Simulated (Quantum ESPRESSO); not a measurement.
# Magnetic state of FeAgO2 from several starts, part 2 of 3

Does FeAgO2 prefer parallel or opposed moments, or none?

Quantum ESPRESSO 7.5; PBE with U = 4.5 eV on Fe d (ortho-atomic projectors); plane waves with GBRV 1.5 PBE potentials, no spin-orbit coupling.

So far, absolute magnetization (μB): step 2 (start 1: ferro ++) 10.0.

The database entry behind the starting cell has ideal inner coordinates that were not refined, so it need not match the best structure at ambient conditions.

### 3. Run 2, typed as antiferro +−

The input, pw.in:

```
&CONTROL
  calculation = 'scf'
  prefix = 'pwscf'
  outdir = './tmp'
  pseudo_dir = './pseudo'
  disk_io = 'nowf'
/
&SYSTEM
  ibrav = 0
  celldm(1) = 8
  nat = 8
  ntyp = 4
  ecutwfc = 40
  ecutrho = 280
  nbnd = 60
  occupations = 'smearing'
  smearing = 'fd'
  degauss = 0.00367493
  nspin = 2
  starting_magnetization(1) = 0.25
  starting_magnetization(2) = -0.25
  starting_magnetization(3) = 0
  starting_magnetization(4) = 0
/
&ELECTRONS
  conv_thr = 1.6d-08
  electron_maxstep = 150
  mixing_beta = 0.3
/
ATOMIC_SPECIES
Fe1    55.8450 fe_pbe_v1.5.uspp.F.UPF
Fe2    55.8450 fe_pbe_v1.5.uspp.F.UPF
Ag    107.8682 ag_pbe_v1.4.uspp.F.UPF
O      15.9990 o_pbe_v1.2.uspp.F.UPF
CELL_PARAMETERS alat
   0.7178597115922    0.0000000000000    0.0000000000000
  -0.3589298557961    0.6216847465920    0.0000000000000
   0.0000000000000    0.0000000000000    2.9278944143421
ATOMIC_POSITIONS crystal
Fe1     0.0000000000    0.0000000000    0.0000000000
Fe2     0.0000000000    0.0000000000    0.5000000000
Ag      0.3333333333    0.6666666667    0.2500000000
Ag      0.6666666667    0.3333333333    0.7500000000
O       0.3333333333    0.6666666667    0.0833000000
O       0.6666666667    0.3333333333    0.5833000000
O       0.3333333333    0.6666666667    0.4167000000
O       0.6666666667    0.3333333333    0.9167000000
K_POINTS automatic
8 8 2 0 0 0
HUBBARD {ortho-atomic}
U Fe1-3d 4.5000
U Fe2-3d 4.5000
```

Launch:

```
$ OMP_NUM_THREADS=1 mpirun -n 4 pw.x -nk 4 -in pw.in > pw.out
```

Output:

```text
[banner, memory and clock lines left out]
Program PWSCF v.7.5 starts

     Message from routine setup:
     using ibrav=0 with symmetry is DISCOURAGED, use correct ibrav instead

     bravais-lattice index     =            0
     lattice parameter (alat)  =       8.0000  a.u.
     unit-cell volume          =     669.0139 (a.u.)^3
     number of atoms/cell      =            8
     number of atomic types    =            4
     number of electrons       =        94.00
     number of Kohn-Sham states=           60
     kinetic-energy cutoff     =      40.0000  Ry
     charge density cutoff     =     280.0000  Ry
     scf convergence threshold =      1.6E-08
     mixing beta               =       0.3000
     number of iterations used =            8  plain     mixing
     Exchange-correlation= SLA  PW   PBE  PBE
                           (   1   4   3   4   0   0   0)
     Hubbard projectors: ortho-atomic
     Hubbard parameters of DFT+U (Dudarev formulation) in eV:
     U(Fe1-3d) =  4.5000
     U(Fe2-3d) =  4.5000

     Internal variables: lda_plus_u =T, lda_plus_u_kind = 0

     Internal variables: orbital_resolved =F, hub_pot_fix =F, apply_U = F

     celldm(1)=   8.000000  celldm(2)=   0.000000  celldm(3)=   0.000000
     celldm(4)=   0.000000  celldm(5)=   0.000000  celldm(6)=   0.000000

     crystal axes: (cart. coord. in units of alat)
               a(1) = (   0.717860   0.000000   0.000000 )
               a(2) = (  -0.358930   0.621685   0.000000 )
               a(3) = (   0.000000   0.000000   2.927894 )

     reciprocal axes: (cart. coord. in units 2 pi/alat)
               b(1) = (  1.393030  0.804266 -0.000000 )
               b(2) = (  0.000000  1.608532  0.000000 )
               b(3) = (  0.000000 -0.000000  0.341542 )

     PseudoPot. # 1 for Fe read from file:
     fe_pbe_v1.5.uspp.F.UPF
     Pseudo is Ultrasoft + core correction, Zval = 16.0

     PseudoPot. # 2 for Fe read from file:
     fe_pbe_v1.5.uspp.F.UPF
     Pseudo is Ultrasoft + core correction, Zval = 16.0

     PseudoPot. # 3 for Ag read from file:
     ag_pbe_v1.4.uspp.F.UPF
     Pseudo is Ultrasoft + core correction, Zval = 19.0

     PseudoPot. # 4 for O  read from file:
     o_pbe_v1.2.uspp.F.UPF
     Pseudo is Ultrasoft + core correction, Zval =  6.0

     atomic species   valence    mass     pseudopotential
     Fe1              16.00    55.84500     Fe( 1.00)
     Fe2              16.00    55.84500     Fe( 1.00)
     Ag               19.00   107.86820     Ag( 1.00)
     O                 6.00    15.99900     O ( 1.00)

     Starting magnetic structure
     atomic species   magnetization
     Fe1             0.250
     Fe2            -0.250
     Ag              0.000
     O               0.000

     12 Sym. Ops., with inversion, found

   Cartesian axes

     site n.     atom                  positions (alat units)
         1        Fe1    tau(   1) = (   0.0000000   0.0000000   0.0000000  )
         2        Fe2    tau(   2) = (   0.0000000   0.0000000   1.4639472  )
         3        Ag     tau(   3) = (  -0.0000000   0.4144565   0.7319736  )
         4        Ag     tau(   4) = (   0.3589299   0.2072282   2.1959208  )
         5        O      tau(   5) = (  -0.0000000   0.4144565   0.2438936  )
         6        O      tau(   6) = (   0.3589299   0.2072282   1.7078408  )
         7        O      tau(   7) = (  -0.0000000   0.4144565   1.2200536  )
         8        O      tau(   8) = (   0.3589299   0.2072282   2.6840008  )

     number of k points=    20  Fermi-Dirac smearing, width (Ry)=  0.0037
                       cart. coord. in units 2pi/alat
        k(    1) = (   0.0000000   0.0000000   0.0000000), wk =   0.0078125
        k(    2) = (   0.0000000   0.0000000  -0.1707712), wk =   0.0078125
        k(    3) = (   0.0000000   0.2010665   0.0000000), wk =   0.0468750
        k(    4) = (   0.0000000   0.2010665  -0.1707712), wk =   0.0468750
        k(    5) = (   0.0000000   0.4021331   0.0000000), wk =   0.0468750
        [... 15 further k-points ...]

     Dense  grid:    53045 G-vectors     FFT dimensions: (  32,  32, 125)

     Smooth grid:    22877 G-vectors     FFT dimensions: (  24,  24,  96)

     Check: negative core charge=   -0.000025
     Generating pointlists ...
     new r_m :   0.1984 (alat units)  1.5869 (a.u.) for type    1
     new r_m :   0.1984 (alat units)  1.5869 (a.u.) for type    2
     new r_m :   0.2013 (alat units)  1.6107 (a.u.) for type    3
     new r_m :   0.1984 (alat units)  1.5869 (a.u.) for type    4

     Initial potential from superposition of free atoms

     starting charge      90.9999, renormalised to      94.0000

     STARTING HUBBARD OCCUPATIONS:

     =================== HUBBARD OCCUPATIONS ===================
     ------------------------ ATOM    1 ------------------------
     Tr[ns(  1)] (up, down, total) =   5.00000  0.00000  5.00000
     Atomic magnetic moment for atom   1 =   5.00000
     [... lines left out ...]
     ------------------------ ATOM    2 ------------------------
     Tr[ns(  2)] (up, down, total) =   0.00000  5.00000  5.00000
     Atomic magnetic moment for atom   2 =  -5.00000
     [... lines left out ...]
     Number of occupied Hubbard levels =   10.0000

     Atomic wfc used for Hubbard projectors are orthogonalized

     Starting wfcs are   68 randomized atomic wfcs

     Self-consistent Calculation

     iteration #  1     ecut=    40.00 Ry     beta= 0.30
     Davidson diagonalization with overlap
     ethr =  1.00E-02,  avg # of iterations =  2.3

     =================== HUBBARD OCCUPATIONS ===================
     ------------------------ ATOM    1 ------------------------
     Tr[ns(  1)] (up, down, total) =   4.96327  4.70581  9.66908
     Atomic magnetic moment for atom   1 =   0.25747
     [... lines left out ...]
     ------------------------ ATOM    2 ------------------------
     Tr[ns(  2)] (up, down, total) =   4.70583  4.96329  9.66912
     Atomic magnetic moment for atom   2 =  -0.25745
     [... lines left out ...]
     Number of occupied Hubbard levels =   19.3382

     total energy              =   -1187.24536991 Ry
     estimated scf accuracy    <      79.34916527 Ry

     total magnetization       =     0.00 Bohr mag/cell
     absolute magnetization    =     1.21 Bohr mag/cell

     iteration #  2     ecut=    40.00 Ry     beta= 0.30
     Davidson diagonalization with overlap
     ethr =  1.00E-02,  avg # of iterations =  4.4

     total energy              =   -1212.54924815 Ry
     estimated scf accuracy    <     186.14274390 Ry

     total magnetization       =     0.00 Bohr mag/cell
     absolute magnetization    =     0.28 Bohr mag/cell

     [... further iterations left out ...]

     iteration # 23     ecut=    40.00 Ry     beta= 0.30
     Davidson diagonalization with overlap
     ethr =  3.36E-10,  avg # of iterations =  1.6

     total energy              =   -1220.80125136 Ry
     estimated scf accuracy    <       0.00000006 Ry

     total magnetization       =     0.00 Bohr mag/cell
     absolute magnetization    =     9.85 Bohr mag/cell

     iteration # 24     ecut=    40.00 Ry     beta= 0.30
     Davidson diagonalization with overlap
     ethr =  6.31E-11,  avg # of iterations =  1.9

     Magnetic moment per site  (integrated on atomic sphere of radius R)
     atom   1 (R=0.198)  charge= 13.0735  magn=  3.9976
     atom   2 (R=0.198)  charge= 13.0720  magn= -3.9972
     atom   3 (R=0.201)  charge= 15.3662  magn=  0.0000
     atom   4 (R=0.201)  charge= 15.3662  magn=  0.0000
     atom   5 (R=0.198)  charge=  5.5947  magn=  0.2703
     atom   6 (R=0.198)  charge=  5.5938  magn= -0.2703
     atom   7 (R=0.198)  charge=  5.5938  magn= -0.2703
     atom   8 (R=0.198)  charge=  5.5947  magn=  0.2703

     End of self-consistent calculation

     =================== HUBBARD OCCUPATIONS ===================
     ------------------------ ATOM    1 ------------------------
     Tr[ns(  1)] (up, down, total) =   4.98036  0.70922  5.68958
     Atomic magnetic moment for atom   1 =   4.27114
     [... lines left out ...]
     ------------------------ ATOM    2 ------------------------
     Tr[ns(  2)] (up, down, total) =   0.70919  4.98036  5.68956
     Atomic magnetic moment for atom   2 =  -4.27117
     [... lines left out ...]
     Number of occupied Hubbard levels =   11.3791

     [... lines left out ...]
     the Fermi energy is    12.2823 ev

!    total energy              =   -1220.80125138 Ry
     estimated scf accuracy    <          8.4E-09 Ry
     smearing contrib. (-TS)   =      -0.00000001 Ry
     internal energy E=F+TS    =   -1220.80125137 Ry

     The total energy is F=E-TS. E is the sum of the following terms:
     one-electron contribution =    -636.24856738 Ry
     hartree contribution      =     361.12804964 Ry
     xc contribution           =    -145.69413143 Ry
     ewald contribution        =    -800.17791989 Ry
     Hubbard energy            =       0.19131769 Ry

     total magnetization       =     0.00 Bohr mag/cell
     absolute magnetization    =     9.85 Bohr mag/cell

     convergence has been achieved in  24 iterations
```

Wall time 93 s (4 MPI ranks of Arm Neoverse V1, shared host); peak memory 0.74 GiB.

Spin moment in the atom's sphere by atom:

| atom | spin moment in the atom's sphere (μB) |
| --- | --- |
| Fe1 | 4.00 |
| Fe2 | -4.00 |
| Ag3 | 0.00 |
| Ag4 | 0.00 |
| O5 | 0.27 |
| O6 | -0.27 |
| O7 | -0.27 |
| O8 | 0.27 |

Numbers from this step:

```yaml
smearing_term_ts: 1.13e-7 eV
magnetization: 0 μB
absolute_magnetization: 9.851 μB
final_state: antiferromagnetic
```

### 4. Run 3, typed as no spin polarisation

Changes to pw.in since step 3:

```diff
@@ -11,3 +11,3 @@
   nat = 8
-  ntyp = 4
+  ntyp = 3
   ecutwfc = 40
@@ -18,7 +18,2 @@
   degauss = 0.00367493
-  nspin = 2
-  starting_magnetization(1) = 0.25
-  starting_magnetization(2) = -0.25
-  starting_magnetization(3) = 0
-  starting_magnetization(4) = 0
 /
@@ -30,4 +25,3 @@
 ATOMIC_SPECIES
-Fe1    55.8450 fe_pbe_v1.5.uspp.F.UPF
-Fe2    55.8450 fe_pbe_v1.5.uspp.F.UPF
+Fe     55.8450 fe_pbe_v1.5.uspp.F.UPF
 Ag    107.8682 ag_pbe_v1.4.uspp.F.UPF
@@ -39,4 +33,4 @@
 ATOMIC_POSITIONS crystal
-Fe1     0.0000000000    0.0000000000    0.0000000000
-Fe2     0.0000000000    0.0000000000    0.5000000000
+Fe      0.0000000000    0.0000000000    0.0000000000
+Fe      0.0000000000    0.0000000000    0.5000000000
 Ag      0.3333333333    0.6666666667    0.2500000000
@@ -50,3 +44,2 @@
 HUBBARD {ortho-atomic}
-U Fe1-3d 4.5000
-U Fe2-3d 4.5000
+U Fe-3d 4.5000
```

Output:

```text
     [... lines left out ...]
Program PWSCF v.7.5 starts
     [... lines left out ...]
     number of atoms/cell      =            8
     [... lines left out ...]
     number of electrons       =        94.00
     number of Kohn-Sham states=           60
     kinetic-energy cutoff     =      40.0000  Ry
     charge density cutoff     =     280.0000  Ry
     scf convergence threshold =      1.6E-08
     [... lines left out ...]
     24 Sym. Ops., with inversion, found (12 have fractional translation)
     [... lines left out ...]
     number of k points=    20  Fermi-Dirac smearing, width (Ry)=  0.0037
     [... lines left out ...]
     iteration # 19     ecut=    40.00 Ry     beta= 0.30
     [... lines left out ...]
     Tr[ns(  1)] =   6.22920
     [... lines left out ...]
     Tr[ns(  2)] =   6.22920
     [... lines left out ...]
     the Fermi energy is    10.6138 ev
!    total energy              =   -1220.44686276 Ry
     estimated scf accuracy    <       0.00000001 Ry
     smearing contrib. (-TS)   =      -0.00563037 Ry
     [... lines left out ...]
     convergence has been achieved in  19 iterations
```

The job ended after 37 s (4 MPI ranks; peak memory 0.59 GiB; 2.4 min of CPU time).

Read from the output:

```yaml
smearing_term_ts: 0.07661 eV
final_state: non-magnetic (no spin polarisation)
```

(Part 2 of 3 ends here.)

[Logs and program files are shortened in this print: banners, set-up blocks, solver, clock and traceback lines can be left out without a mark of their own.]

[Logs are printed without paths, hosts, clocks, repeated set-up lines and the standing remarks that a program may print on its own settings, such as how far it seeks lower states.]

[Hosts, paths, dates, database ids (printed as entryN), source tags and the programs' standing remarks are cut or masked in the printed files.]

[Where a cell is said to come from a database of computed structures, the database is the Materials Project.]
